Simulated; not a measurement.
# Do the potentials matter for GW? Cs2AgBiF6 (Fm-3m) at Γ

How far do the atomic datasets move the G0W0 levels of Cs2AgBiF6 (Fm-3m)?

Main program and level: unnamed code; G0W0 on PBE, plane waves, several kinds of atomic data.

This is a report of a sequence of runs, with most program output left out.

In doubt: one-shot GW on d or f shells is unsure, so the values of those runs are not to be relied on.

### Step 1. The starting structure

Symmetry: Fm-3m, No. 225, cubic system. The conventional cell has a = 9.348 Å, b = 9.348 Å, c = 9.348 Å, α = 90.00°, β = 90.00°, γ = 90.00°. Cs has 12 F at 3.31 Å nearest. Nearest to Ag lie 6 F at 2.42 Å. Nearest to Bi lie 6 F at 2.26 Å. Nearest to F lie 1 Bi at 2.26 Å and 1 Ag at 2.42 Å and 4 Cs at 3.31 Å. Farther neighbours and most contacts between anions are not listed.

The cell and positions are those that the Materials Project relaxed with its own functionals (PBE, PBE+U or r2SCAN), kept fixed. Spin-orbit coupling is left out unless a step names it.

### Step 2. PAW set soft_1 data

G0W0 replaces the xc potential by the self-energy, built once from these orbitals. Only a window of levels is corrected, while the sums run over the empty bands that the input names. This step takes PAW set soft_1 files.

This step: G0W0 on PBE, plane waves, PAW; PAW set soft_1.

The input, input.yaml:

```yaml
crystal:
  lattice:
    - [0.0, 4.6740694725, 4.6740694725]
    - [4.6740694725, 0.0, 4.6740694725]
    - [4.6740694725, 4.6740694725, 0.0]
  atoms:
    - { symbol: Cs, position: [0.75, 0.75, 0.75] }
    - { symbol: Cs, position: [0.25, 0.25, 0.25] }
    - { symbol: Ag, position: [0.5, 0.5, 0.5] }
    - { symbol: Bi, position: [0.0, 0.0, 0.0] }
    - { symbol: F, position: [0.75872864, 0.24127136, 0.24127136] }
    - { symbol: F, position: [0.24127136, 0.24127136, 0.75872864] }
    - { symbol: F, position: [0.24127136, 0.75872864, 0.75872864] }
    - { symbol: F, position: [0.24127136, 0.75872864, 0.24127136] }
    - { symbol: F, position: [0.75872864, 0.24127136, 0.75872864] }
    - { symbol: F, position: [0.75872864, 0.75872864, 0.24127136] }
kpoints:
  mp_grid: { grid: [2, 2, 2] }
hamiltonian:
  xc: pbe
  pseudopotentials: { kind: paw, paw: { folder: soft_1 } }
scf:
  occupations: { method: fixed }
gw:
  n_empty_bands: 851
  ecut_chi: 150.0
  qp_bands: [v6, c3]
  qp_kpoints: [[0, 0, 0]]
  screening: { model: contour_deformation }
```

Run with:

```console
> dft run input.yaml --threads 2 --pin off --max-ram 92160MiB --backend cuda --events-out ev --progress --plain --runs-dir out --devices 1 --max-vram 13GiB
```

Elapsed: 16 s, on 1 × NVIDIA H100 80GB HBM3 (shared by 6 runs) with 2 threads of AMD EPYC 7R13 (Zen 3), shared host; peak memory 1.7 GiB.

This step gave:

```yaml
bands_summed: 898
rpa_eps_infinity_on_this_mesh_eigenvalues: 2.891, 2.891, 2.891
plane_waves_in_the_screening_matrix: 869
q_points_in_the_mesh: 8
least_direct_g0w0_gap_on_the_computed_points: 6.420 eV
```

### Step 3. Hard PAW data

This step: G0W0 on PBE, plane waves, PAW.

input.yaml: that of step 2 with these lines changed.

```diff
@@ -20,3 +20,3 @@
   xc: pbe
-  pseudopotentials: { kind: paw, paw: { folder: soft_1 } }
+  pseudopotentials: { kind: paw, source: dft }
 scf:
```

The job ended after 23 s (1 × NVIDIA H100 80GB HBM3 (shared by 6 runs) with 2 threads; peak memory 2.6 GiB).

This step gave:

| Item | Value |
| --- | --- |
| bands summed | 902 |
| RPA ε∞ on this mesh (eigenvalues) | 2.892, 2.892, 2.892 |
| plane waves in the screening matrix | 869 |
| q-points in the mesh | 8 |
| least direct G0W0 gap on the computed points | 6.463 eV |

### Step 4. Norm-conserving data

This step: G0W0 on PBE, plane waves, norm-conserving pseudopotentials.

input.yaml: that of step 3 with these lines changed.

```diff
@@ -20,3 +20,3 @@
   xc: pbe
-  pseudopotentials: { kind: paw, source: dft }
+  pseudopotentials: { kind: nc }
 scf:
```

It took 16 s on 1 × NVIDIA H100 80GB HBM3 (shared by 6 runs) with 2 threads; peak memory 2.9 GiB; 23 s of CPU time.

Numbers from this step:

- bands summed: 898
- RPA ε∞ on this mesh (eigenvalues): 2.897, 2.897, 2.897
- plane waves in the screening matrix: 869
- least direct G0W0 gap on the computed points: 6.483 eV

### Step 5. All-electron data

This step: G0W0 on PBE, plane waves, all-electron datasets made for the crystal.

input.yaml: that of step 4 with these lines changed.

```diff
@@ -20,3 +20,3 @@
   xc: pbe
-  pseudopotentials: { kind: nc }
+  pseudopotentials: { kind: all_electron }
 scf:
```

Wall time 3.3 min (1 × NVIDIA H100 80GB HBM3 (shared by 6 runs) with 2 threads); peak memory 10 GiB.

This step gave:

- bands summed: 998
- RPA ε∞ on this mesh (eigenvalues): 2.896, 2.896, 2.896
- plane waves in the screening matrix: 869
- least direct G0W0 gap on the computed points: 6.473 eV

### Step 6. The levels at Γ

PBE levels at Γ, in eV from the top filled level at Γ, which need not be the valence top:

| band | PAW set soft_1 | hard PAW | norm-conserving | all-electron |
| --- | --- | --- | --- | --- |
| v6 | -2.022 | -2.012 | -2.025 | -2.009 |
| v5 | -0.854 | -0.854 | -0.854 | -0.853 |
| v4 | -0.854 | -0.854 | -0.854 | -0.853 |
| v3 | -0.854 | -0.854 | -0.854 | -0.853 |
| v2 | 0.000 | 0.000 | 0.000 | 0.000 |
| v1 | 0.000 | 0.000 | 0.000 | 0.000 |
| c1 | 4.041 | 4.047 | 4.029 | 4.043 |
| c2 | 4.041 | 4.047 | 4.029 | 4.043 |
| c3 | 4.041 | 4.047 | 4.029 | 4.043 |

G0W0 levels at Γ, in eV from the top filled level at Γ, which need not be the valence top:

| band | PAW set soft_1 | hard PAW | norm-conserving | all-electron |
| --- | --- | --- | --- | --- |
| v6 | -1.703 | -1.618 | -1.622 | -1.590 |
| v5 | -0.992 | -0.991 | -0.991 | -0.993 |
| v4 | -0.992 | -0.991 | -0.991 | -0.993 |
| v3 | -0.992 | -0.991 | -0.991 | -0.993 |
| v2 | 0.000 | 0.000 | 0.000 | 0.000 |
| v1 | 0.000 | 0.000 | 0.000 | 0.000 |
| c1 | 6.420 | 6.463 | 6.483 | 6.473 |
| c2 | 6.420 | 6.463 | 6.483 | 6.473 |
| c3 | 6.420 | 6.463 | 6.483 | 6.473 |

Times are wall times on 1 × NVIDIA H100 80GB HBM3 (shared by 6 runs) with 2 threads of AMD EPYC 7R13 (Zen 3), shared host, good to a factor of about two.

| data | cutoff (eV) | plane waves | electrons | time | host memory (GiB) |
| --- | --- | --- | --- | --- | --- |
| PAW set soft_1 | 420 | 4015 | 94.0 | 16 s | 1.7 |
| hard PAW | 1050 | 15665 | 102.0 | 23 s | 2.6 |
| norm-conserving | 1320 | 22219 | 94.0 | 16 s | 2.9 |
| all-electron | 3630 | 101549 | 294.0 | 3.3 min | 10 |

### Step 7. What came out

| Item | Value |
| --- | --- |
| PAW set soft_1 | direct gap at Γ 6.42 eV (start 4.04 eV) |
| hard PAW | direct gap at Γ 6.46 eV (start 4.05 eV) |
| norm-conserving | direct gap at Γ 6.48 eV (start 4.03 eV) |
| all-electron | direct gap at Γ 6.47 eV (start 4.04 eV) |
| settings | 2×2×2 mesh, 851 empty bands, screening to 150 eV |

What this shows: Against the all-electron run, the direct G0W0 gap at Γ differs by −0.05 eV (PAW set soft_1), −0.01 eV (hard PAW) and +0.01 eV (norm-conserving), and the starting gap by −0.001, +0.004 and −0.01 eV. The largest difference in any level is −0.11 eV, for v6 on PAW set soft_1 data. All runs share mesh, empty bands and screening cutoff, which are modest; harder data converge more slowly in bands, so part of the differences is basis error. Where an edge is built on 6p states of lead, bismuth or thallium, scalar-relativistic gaps usually stand too wide, by a few tenths to over one eV. A d shell, filled or nearly so, lies near the gap. One-shot GW converges very slowly in bands there, not always from below, and on a semilocal start the gap tends to come out low; starts rich in exact exchange can overshoot instead. The many-body steps are scalar-relativistic: spin-orbit coupling is not in them.

[Paths, hosts, dates, memory and timing lines, banners, echoed tables and standing remarks are left out of the program output.]

[Logs are printed without paths, hosts, clocks, repeated set-up lines and the standing remarks that a program may print on its own settings, such as how far it seeks lower states.]

[Runs of the session that timed out or met a known fault of the program may be left out.]

[Cells called generated may have been cut or substituted from an entry of the Crystallography Open Database or the Materials Project.]

[Hosts, paths, dates, database ids (printed as entryN), source tags and the programs' standing remarks are cut or masked in the printed files.]
